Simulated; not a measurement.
## Where V_C puts its levels in the gap of SiC (F-43m)

Wanted: the transition levels of a vacancy in SiC (F-43m), from a cell of 54 host atoms with 1 C taken out.

Method: place-levels on r2SCAN runs: charge-transition levels and formation energies with image-charge correction and potential alignment at the atomic sites.

The experiments to compare with:

“Insight into the structural, elastic and electronic properties of a new orthorhombic 6O-SiC polytype” (2020, pmc:7200658) quotes from earlier work for SiC, cubic 3C zincblende (literature value): band gap (indirect gap) 2.4 eV [literature value; measurement temperature and method not stated].

### 1. Starting point

The cell holds 53 atoms: 27 Si and 26 C. Cell: a = 9.242 Å, b = 9.242 Å, c = 9.242 Å, α = 60.0°, β = 60.0°, γ = 60.0°. It derives from SiC (space group F-43m). Nearest the centre at fractional (0.417, 0.417, 0.417): Si28 at 1.89 Å, Si32 at 1.89 Å, Si44 at 1.89 Å, Si27 at 1.89 Å, C33 at 3.08 Å, C45 at 3.08 Å, C29 at 3.08 Å, C16 at 3.08 Å.

Screening for the image-charge correction: ε∞ = 7.01, ε0 = 10.34, computed on the host (DFPT, PBEsol, on the LDA cell), and a cell off the functional's own equilibrium shifts the ionic part.

The cell's shortest repeat is 9.2 Å.

### 2. The runs of each charge state

A transition level is the Fermi level at which two charge states cost the same, so each charge needs its own total energy, at its own relaxed structure.

Each atom starts 0.05 Å or so off its site in a random direction: a symmetric start keeps its symmetry, and would miss off-centre moves and Jahn–Teller distortions. Forces are taken on a 2×2×2 shifted mesh. The cell holds 2 electrons more than the neutral one, with a uniform background that keeps it neutral on the whole.

The sampling was tested on the host first: at the k-points planned (1x1x1 shifted 0.25 0.25 0.25) its energy lies 0.119 eV an atom from the dense-mesh value, so the final energies take a denser sampling.

One state's input; the others differ in charge, spin, start and seed, and in occupations where the table says so.

qm2.relax/input.yaml

```yaml
crystal:
  lattice:
    - [0.0, 6.53484224, 6.53484224]
    - [6.53484224, 0.0, 6.53484224]
    - [6.53484224, 6.53484224, 0.0]
  atoms:
    - { symbol: Si, position: [0.0, 0.0, 0.0] }
    - { symbol: C, position: [0.08333333, 0.08333333, 0.08333333] }
[... 7 atom lines left out ...]
    - { symbol: C, position: [0.08333333, 0.41666667, 0.41666667] }
[... 1 atom line left out ...]
    - { symbol: C, position: [0.08333333, 0.41666667, 0.75] }
[... 2 atom lines left out ...]
    - { symbol: Si, position: [0.0, 0.66666667, 0.33333333] }
    - { symbol: C, position: [0.08333333, 0.75, 0.41666667] }
[... 5 atom lines left out ...]
    - { symbol: C, position: [0.41666667, 0.08333333, 0.41666667] }
[... 1 atom line left out ...]
    - { symbol: C, position: [0.41666667, 0.08333333, 0.75] }
[... 1 atom line left out ...]
    - { symbol: C, position: [0.41666667, 0.41666667, 0.08333333] }
    - { symbol: Si, position: [0.33333333, 0.33333333, 0.33333333] }
    - { symbol: Si, position: [0.33333333, 0.33333333, 0.66666667] }
    - { symbol: C, position: [0.41666667, 0.41666667, 0.75] }
[... 1 atom line left out ...]
    - { symbol: C, position: [0.41666667, 0.75, 0.08333333] }
    - { symbol: Si, position: [0.33333333, 0.66666667, 0.33333333] }
    - { symbol: C, position: [0.41666667, 0.75, 0.41666667] }
    - { symbol: Si, position: [0.33333333, 0.66666667, 0.66666667] }
[... 4 atom lines left out ...]
    - { symbol: C, position: [0.75, 0.08333333, 0.41666667] }
[... 3 atom lines left out ...]
    - { symbol: C, position: [0.75, 0.41666667, 0.08333333] }
    - { symbol: Si, position: [0.66666667, 0.33333333, 0.33333333] }
    - { symbol: C, position: [0.75, 0.41666667, 0.41666667] }
    - { symbol: Si, position: [0.66666667, 0.33333333, 0.66666667] }
[... 3 atom lines left out ...]
    - { symbol: Si, position: [0.66666667, 0.66666667, 0.33333333] }
[... 2 atom lines left out ...]
    - { symbol: C, position: [0.75, 0.75, 0.75] }
  host:
    repeats: [3, 3, 3]
    atoms:
      - { symbol: Si, position: [0.0, 0.0, 0.0] }
      - { symbol: C, position: [0.25, 0.25, 0.25] }
total_charge: -2
basis:
  ecutwfc: 500
  xc_grid: 2
hamiltonian:
  xc: r2scan
kpoints:
  mp_grid: { grid: [2, 2, 2], shift: [0.5, 0.5, 0.5] }
scf:
  occupations: { method: fixed }
  max_iter: 100
output:
  forces: true
  charged_corrections:
    epsilon: 7.01
    static_epsilon: 10.34
    defect_position: [0.416667, 0.416667, 0.416667]
relax:
  f_tol: 0.02
  max_steps: 80
  random_displacement: { amplitude: 0.05, seed: 210 }
checkpoint:
  write: "../qm2.relax.run"
  compress: false
  write_wavefunctions: true
  write_every: 100000
```

Command:

```
$ dft run input.yaml --threads 4 --pin off --max-ram 7536MiB --backend cpu --events-out ev --progress --plain --runs-dir out
```

The run of this state that the levels use, under r2SCAN:

qm2.point/input.yaml

```yaml
crystal:
  checkpoint: "../qm2.relax.run"
  host: checkpoint
total_charge: -2
basis:
  ecutwfc: 500
  xc_grid: 2
hamiltonian:
  xc: r2scan
kpoints:
  mp_grid: { grid: [2, 2, 2], shift: [0.5, 0.5, 0.5] }
scf:
  occupations: { method: fixed }
  max_iter: 100
output:
  forces: true
  eigenvalues: true
  charged_corrections:
    epsilon: 7.01
    static_epsilon: 10.34
    defect_position: [0.416667, 0.416667, 0.416667]
  eigenstates: { localisation: true }
  populations: true
checkpoint:
  read: "../qm2.relax.run"
  write: "../qm2.point.run"
  compress: false
  write_wavefunctions: false
  write_every: 100000
```

Relaxations under r2SCAN at a 2×2×2 shifted mesh; times on 4 threads of Arm Neoverse V1, shared host:

| charge | moment (μB) | occupations | outcome | steps | largest displacement against the far atoms (Å) | time |
| --- | --- | --- | --- | --- | --- | --- |
| −2 | 0 | fixed | converged | 13 | 0.64 | 4.3 min |
| −2 | 2 | fixed | converged | 13 | 0.23 | 11 min |
| −1 | 1 | fixed | timeout | 14 | - | 14 min |
| 0 | 0 | fixed | converged | 14 | 0.19 | 4.3 min |
| 0 | 2 | fixed | converged | 7 | 0.07 | 7.4 min |
| +1 | 1 | fixed | converged | 7 | 0.08 | 6.8 min |
| +2 | 0 | fixed | converged | 5 | 0.13 | 1.9 min |
| +2 | 2 | fixed | converged | 7 | 0.07 | 7.7 min |

Single points under r2SCAN at a 2×2×2 shifted mesh; times on 4 threads of Arm Neoverse V1, shared host:

| charge | moment (μB) | occupations | outcome | time |
| --- | --- | --- | --- | --- |
| −2 | 0 | fixed | converged | 21 s |
| −2 | 2 | fixed | converged | 61 s |
| 0 | 0 | fixed | converged | 25 s |
| 0 | 2 | fixed | converged | 58 s |
| +1 | 1 | fixed | converged | 52 s |
| +2 | 0 | fixed | converged | 24 s |
| +2 | 2 | fixed | converged | 49 s |

Distances (Å) from the ideal centre to the nearest atoms after relaxation with r2SCAN:

| charge | moment (μB) | 1. | 2. | 3. | 4. | 5. | 6. |
| --- | --- | --- | --- | --- | --- | --- | --- |
| −2 | 0 | Si 1.25 | Si 1.84 | Si 1.84 | Si 1.84 | C 3.02 | C 3.02 |
| −2 | 2 | Si 1.68 | Si 1.73 | Si 1.75 | Si 1.75 | C 3.04 | C 3.04 |
| 0 | 0 | Si 1.85 | Si 1.85 | Si 1.85 | Si 1.87 | C 2.99 | C 2.99 |
| 0 | 2 | Si 1.85 | Si 1.85 | Si 1.90 | Si 1.90 | C 3.04 | C 3.04 |
| +1 | 1 | Si 1.95 | Si 1.95 | Si 1.95 | Si 1.96 | C 3.07 | C 3.07 |
| +2 | 0 | Si 2.01 | Si 2.02 | Si 2.02 | Si 2.02 | C 3.07 | C 3.07 |
| +2 | 2 | Si 1.93 | Si 1.94 | Si 1.94 | Si 1.96 | C 3.07 | C 3.07 |

### 3. Levels against the band edges, r2SCAN

A charged cell interacts with its images and the background, and its potential has another zero than the host's. place-levels removes the first by a point-charge model, screened by the static dielectric constant since the ions have relaxed around the charge, and the second by comparing potentials at atoms far from the defect.

The host is a run of the defect-free crystal in the same cutoffs, grids and k-points, so that basis and sampling errors cancel in part in the differences. The host is run in a cell of 2 atoms on a matching mesh. Its band edges are searched through the zone by a band path, so the gap is smaller than, or equal to, that on the mesh. Chemical potentials are energies per atom of C (diamond), run with the same functional and cutoff. Carbon is taken as diamond, which semilocal functionals can put about 0.1 eV an atom over graphite.

levels.point.yaml

```yaml
host:
  run: host.point.run
states: [qm2.point.run, qm2_M2.point.run, q0.point.run, q0_M2.point.run, qp1_M1.point.run, qp2.point.run, qp2_M2.point.run]
geometry_from:
  qm2.point.run: qm2.relax.run
  qm2_M2.point.run: qm2_M2.relax.run
  q0.point.run: q0.relax.run
  q0_M2.point.run: q0_M2.relax.run
  qp1_M1.point.run: qp1_M1.relax.run
  qp2.point.run: qp2.relax.run
  qp2_M2.point.run: qp2_M2.relax.run
  host.point.run: host.relax.run
chemical_potentials:
  C:
    energy: -251.555749
    dataset: <sha256 of the dataset>
epsilon: 7.01
static_epsilon: 10.34
vertical:
  - { from: qm2.point.run, to: qm2.point_neutral.run }
  - { from: qm2_M2.point.run, to: qm2_M2.point_neutral.run }
  - { from: qp1_M1.point.run, to: qp1_M1.point_neutral.run }
  - { from: qp2.point.run, to: qp2.point_neutral.run }
  - { from: qp2_M2.point.run, to: qp2_M2.point_neutral.run }
```

Command:

```
$ dft place-levels levels.point.yaml -- --threads 4 --pin off --max-ram 7536MiB
```

Numbers of over 12 decimals in the logs are rounded to 6 here.

The program printed:

```text
[... repeated set-up lines and file paths are left out, and long positions are rounded to six places ...]
(+2/+1) 1.170 eV above the valence edge, 0.542 eV under the conduction edge
(+1/0) 1.689 eV above the valence edge, 0.024 eV under the conduction edge
(0/-2) 2.161 eV above the valence edge (+2.486 eV without the band-filling correction), in the conduction band
formation energy of charge +2: +2.265 eV with the Fermi level at the valence edge
formation energy of charge +1: +3.435 eV with the Fermi level at the valence edge
formation energy of charge 0: +5.124 eV with the Fermi level at the valence edge
formation energy of charge -2: +9.446 eV with the Fermi level at the valence edge
vertical -2 to 0: no energy, since no alignment is typed
  the change from vertical[0].from (qm2.point.run) to vertical[0].to (qm2.point_neutral.run): by its potential at epsilon 7.01 it stands at 0.470 0.395 0.396, with an rms radius of about 2.2 Å (1.1 1.3 1.3 Å across the planes of the cell's vectors); [...]
vertical -2 to 0: no energy, since no alignment is typed
  the change from vertical[1].from (qm2_M2.point.run) to vertical[1].to (qm2_M2.point_neutral.run): by its potential at epsilon 7.01 it stands at 0.409 0.407 0.407, with an rms radius of about 2.1 Å (1.3 1.2 1.2 Å across the planes of the cell's vectors); [...]
vertical +1 to 0: no energy, since no alignment is typed
  the change from vertical[2].from (qp1_M1.point.run) to vertical[2].to (qp1_M1.point_neutral.run): by its potential at epsilon 7.01 it stands at 0.400 0.400 0.400, with an rms radius of about 2.3 Å (1.3 1.3 1.3 Å across the planes of the cell's vectors); [...]
vertical +2 to 0: no energy, since no alignment is typed
  the change from vertical[3].from (qp2.point.run) to vertical[3].to (qp2.point_neutral.run): by its potential at epsilon 7.01 it stands at 0.394 0.393 0.393, with an rms radius of about 2.5 Å (1.4 1.4 1.4 Å across the planes of the cell's vectors); [...]
vertical +2 to 0: no energy, since no alignment is typed
  the change from vertical[4].from (qp2_M2.point.run) to vertical[4].to (qp2_M2.point_neutral.run): by its potential at epsilon 7.01 it stands at 0.402 0.403 0.404, with an rms radius of about 3.6 Å (2.0 2.1 2.1 Å across the planes of the cell's vectors); [...]
  edges by r2scan, gap 1.712 eV; the host is sampled to repeats of 18.48 Å
  the defect's cells are sampled to repeats of 18.48 Å, like sampling
  charge +2: -23830.9468 eV with its correction of +0.434 eV, at epsilon 10.34, aligned at sites: -0.2717 eV, mean over 19 atomic sites at or beyond 4.62 Å from the defect at [0.4167, 0.4167, 0.4167], with +0.000000 for the charge's moments and without [...]
  charge +1: -23820.4020 eV with its correction of +0.021 eV, at epsilon 10.34, aligned at sites: -0.2232 eV, mean over 19 atomic sites at or beyond 4.62 Å from the defect at [0.4167, 0.4167, 0.4167], with +0.000000 for the charge's moments and without [...]
  charge 0: +0.000 eV for its dipole among its images, +0.000 omitted
  charge -2: -23785.6166 eV with its correction of +1.189 eV, at epsilon 10.34, aligned at sites: -0.1062 eV, mean over 19 atomic sites at or beyond 4.62 Å from the defect at [0.4167, 0.4167, 0.4167], with +0.000000 for the charge's moments and without [...]
  charge +2: states[6] (qp2_M2.point.run) stands 1.906 eV higher, with a moment of 2.00 μB against 0.00
  charge 0: states[3] (q0_M2.point.run) stands 0.128 eV higher, with a moment of 2.00 μB against 0.00
  charge -2: states[1] (qm2_M2.point.run) stands 0.181 eV higher, with a moment of 2.00 μB against 0.00
  of states[5] (qp2.point.run): it parts from the run at its places by a charge that spreads by about 1.4 Å along one vector (1.3 Å or more is wide), by its potential at epsilon 7.01, taken for that of held ions (one typed too small widens it), where the cell [...]
  of states[4] (qp1_M1.point.run): it parts from the run at its places by a charge that spreads by about 1.3 Å along one vector (1.3 Å or more is wide), by its potential at epsilon 7.01, taken for that of held ions (one typed too small widens it), where the [...]
  of states[0] (qm2.point.run): it parts from the run that its charge is read beside by 2 carriers, of which the mean alone is read, by its potential at epsilon 7.01, taken for that of held ions (one typed too small widens it): that is narrow, but one of them [...]
  of states[6] (qp2_M2.point.run): it parts from the run at its places by a charge that spreads by about 2.1 Å along one vector (1.3 Å or more is wide), by its potential at epsilon 7.01, taken for that of held ions (one typed too small widens it), where the [...]
  of states[3] (q0_M2.point.run): band_overlap_at_count; stability_check_not_made; of the run under geometry_from: band_overlap_at_count
  of states[1] (qm2_M2.point.run): it parts from the run that its charge is read beside by 2 carriers, of which the mean alone is read, by its potential at epsilon 7.01, taken for that of held ions (one typed too small widens it): that is narrow, but one of [...]
  of vertical[0].from (qm2.point.run): it parts from the run that its charge is read beside by 2 carriers, of which the mean alone is read, by its potential at epsilon 7.01, taken for that of held ions (one typed too small widens it): that is narrow, but one [...]
  of vertical[1].from (qm2_M2.point.run): stability_check_not_made; [...]
  of vertical[2].from (qp1_M1.point.run): band_overlap_at_count; stability_check_not_made; of the run under geometry_from: band_overlap_at_count; [...]
  of vertical[2].to (qp1_M1.point_neutral.run): band_overlap_at_count
  of vertical[3].from (qp2.point.run): it parts from the run at its places by a charge that spreads by about 1.4 Å along one vector (1.3 Å or more is wide), by its potential at epsilon 7.01, taken for that of held ions (one typed too small widens it), where [...]
  of vertical[3].to (qp2.point_neutral.run): band_overlap_at_count
  of vertical[4].from (qp2_M2.point.run): its moments are held at its close (magnetization.spin_locking), by a field of 1.092 eV a Bohr magneton, and its energy and levels are of the state that this holds: a run that lets them go can end lower; [...]
  of vertical[4].to (qp2_M2.point_neutral.run): band_overlap_at_count
```

Run time: 0.73 s. Hardware: 4 threads of Arm Neoverse V1, shared host.

Under r2SCAN the gap is 1.71 eV, (+2/+1) 1.17, (+1/0) 1.69, (0/−2) 2.16 (outside the gap) (with band filling) eV.

Levels between the charges placed, in eV above the valence top:

|  | gap (eV) | (+2/+1) | (+1/0) | (0/−2) |
| --- | --- | --- | --- | --- |
| r2SCAN | 1.71 | 1.17 | 1.69 | 2.16 |

Corrections by state:

| charge | moment (μB) | image terms and alignment (eV) | band filling (eV) | ε used | over the lowest of its charge, as the program ranks them, band filling apart (eV) |
| --- | --- | --- | --- | --- | --- |
| +2 | 0.0 | 0.434 | - | 10.34 | 0.000 |
| +1 | 1.0 | 0.021 | - | 10.34 | 0.000 |
| 0 | 0.0 | 0.000 | - | - | 0.000 |
| −2 | 0.0 | 1.189 | -0.650 | 10.34 | 0.000 |
| +2 | 2.0 | 0.296 | - | 10.34 | 1.906 |
| 0 | 2.0 | 0.000 | - | - | 0.128 |
| −2 | 2.0 | 1.160 | - | 10.34 | 0.181 |

The charged structures listed were also run neutral, and place-levels reads from each pair, by the potential or the spins, how wide the charge is by which they differ; that can be the carrier of either run.

| charge | rms radius (Å) | spread where it is widest against the cell (Å) | wide from (Å) | reading |
| --- | --- | --- | --- | --- |
| +2 | 2.5 | 1.43 | 1.31 | wide |
| +1 | 2.3 | 1.32 | 1.31 | wide |
| −2 | 2.2 | 1.30 | 1.31 | narrow |

The neutral runs of these pairs need not share the spin of the lowest neutral state, and very wide values only mean spread over the cell.

From the program's caveats on the states, each cut to its opening words:

- charge +2: it parts from the run at its places by a charge that spreads by about 1.4 Å along one vector (1.3 Å or more is wide), by its potential at epsilon 7.01, taken [...]
- charge +2: its alignment with the host at atomic sites is doubtful: the mean over the far sites moves by -0.2761 eV from their farther parts to their nearer, more than [...]
- charge +1 (1 μB): it parts from the run at its places by a charge that spreads by about 1.3 Å along one vector (1.3 Å or more is wide), by its potential at epsilon 7.01, taken [...]
- charge +1 (1 μB): its alignment with the host at atomic sites is doubtful: the mean over the far sites moves by -0.1450 eV from their farther parts to their nearer, more than [...]
- charge +1 (1 μB), +2 (2 μB), 0 (2 μB): filled levels lie above empty ones at the fixed electron count
- charge +1 (1 μB), +2 (2 μB), 0 (2 μB), −2 (2 μB): flagged: stability check not made
- charge −2, −2 (2 μB): it parts from the run that its charge is read beside by 2 carriers, of which the mean alone is read, by its potential at epsilon 7.01, taken for that of held [...]
- charge −2: a band-filling correction moves a carrier to the host's band edge, which changes its energy by -0.650 eV
- charge −2: its alignment with the host at atomic sites is doubtful: the mean over the far sites moves by +0.1237 eV from their farther parts to their nearer, more than [...]
- charge +2 (2 μB): it parts from the run at its places by a charge that spreads by about 2.1 Å along one vector (1.3 Å or more is wide), by its potential at epsilon 7.01, taken [...]
- charge +2 (2 μB): its alignment with the host at atomic sites is doubtful: the mean over the far sites moves by -0.0648 eV from their farther parts to their nearer, more than [...]
- charge +2 (2 μB): its moments are held at its close (magnetization.spin_locking), by a field of 1.092 eV a Bohr magneton, and its energy and levels are of the state that this [...]
- charge −2 (2 μB): its alignment with the host at atomic sites is doubtful: the mean over the far sites moves by +0.1372 eV from their farther parts to their nearer, more than [...]

The host's formation energy from the elements is -0.356 eV per atom; it sets how far the chemical potentials can move.

(Continued in part 2 of 2.)

[Logs are printed without paths, hosts, clocks, repeated set-up lines and the standing remarks that a program may print on its own settings, such as how far it seeks lower states.]

[Hosts, paths, dates, database ids (printed as entryN), source tags and the programs' standing remarks are cut or masked in the printed files.]

[Where a table of states has a column of steps, it counts the stored structures, which are thinned; the runs took as many ionic steps or more.]

[A defect's name tells the site on which it was built; relaxed atoms can leave that site.]

[For some hosts the program warned that the k-mesh of the response run may be too coarse for force constants and the static dielectric constant; such warnings are not shown here.]
